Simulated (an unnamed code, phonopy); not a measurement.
# InAs: energy less the reference against volume, fitted and tested on a withheld row

The database entry behind the starting cell differs from later determinations by our own check (about 0.4 % short), so it need not match the best structure at ambient conditions.

System: InAs, 1 In and 1 As in the cell, space group F-43m. From the study “Grüneisen parameters and expansion of InAs (F-43m)”.

Method: DFT LDA, scalar-relativistic, plane waves, PAW (unnamed code). Settings shared by all rows: cutoff 420 eV. This functional closes the gap of a crystal that is a semiconductor, so the runs use smearing; on a Γ-centred mesh partly filled states at the band edge can then soften the optical modes and make the results hang on the k-mesh, which was not tested here.

Computed values, one withheld:

```
volume (Å³/atom)  energy less the reference (meV/atom)
          26.532                                  4.89
          26.942                                     ?
          27.352                                  0.00
          27.762                                  1.13
          28.173                                  4.37
           28.72                                 11.69
```

Q: What energy less the reference should the row at volume = 26.942 Å³/atom hold? Fit a suitable law to the other rows.

**Law.** Energy against volume follows the Birch–Murnaghan form, which is a polynomial in the Eulerian strain: second order (which fixes B′ at 4), a parabola in t = (V/27.762)^(−2/3) − 1. In symbols, E = c0 + c1 t + c2 t², with energy less the reference in meV/atom.

**Fit.** Least squares on 5 rows gives c0 = 1.12, c1 = -221.881 and c2 = 11234.6.

```
volume (Å³/atom)           t  computed     fit  computed − fit
          26.532    0.030672      4.89   4.884           0.006
          27.352   0.0099684      0.00   0.025          -0.025
          27.762           0      1.13   1.120           0.010
          28.173  -0.0097494      4.37   4.351           0.019
           28.72   -0.022363     11.69  11.701          -0.011
```

The slope vanishes at t = 0.009875, so the minimum lies at V = 27.762 × (1 + t)^(−3/2) = 27.36 Å³/atom. There B = V d²E/dV² = (4/9)(1 + t)² (d²E/dt²) / V = 59.6 GPa.

**Prediction.** At volume = 26.942 Å³/atom, t = 0.020189, so the law predicts 1.220 meV/atom. The computed value is 1.19 meV/atom, 0.030 below the prediction. The row lies between fitted rows, so this is an interpolation. The miss is 1.9 times the rms residual of the fit, 0.016.

Measured cost of this study's runs, whether or not they are used above (unnamed code, LDA, InAs, 2 atoms, cutoff 420 eV), all on 4 threads of Arm Neoverse V2, shared host:

| run | k-mesh | q-mesh | runs | wall time |
| --- | --- | --- | --- | --- |
| SCF | 6×6×6 | – | 1 | 0.47 s |
| cell relaxation | 12×12×12 | – | 2 | 3.1 to 5.4 s each |
| DFPT phonons | 12×12×12 | 4×4×4 | 6 | 4.7 to 5.1 min each |
| SCF | 12×12×12 | – | 5 | 1.3 to 1.4 s each |

[Logs are printed without paths, hosts, clocks, repeated set-up lines and the standing remarks that a program may print on its own settings, such as how far it seeks lower states.]

[Hosts, paths, dates, database ids (printed as entryN), source tags and the programs' standing remarks are cut or masked in the printed files.]

[A step with changed settings may run another functional than the one named; its input shows which.]
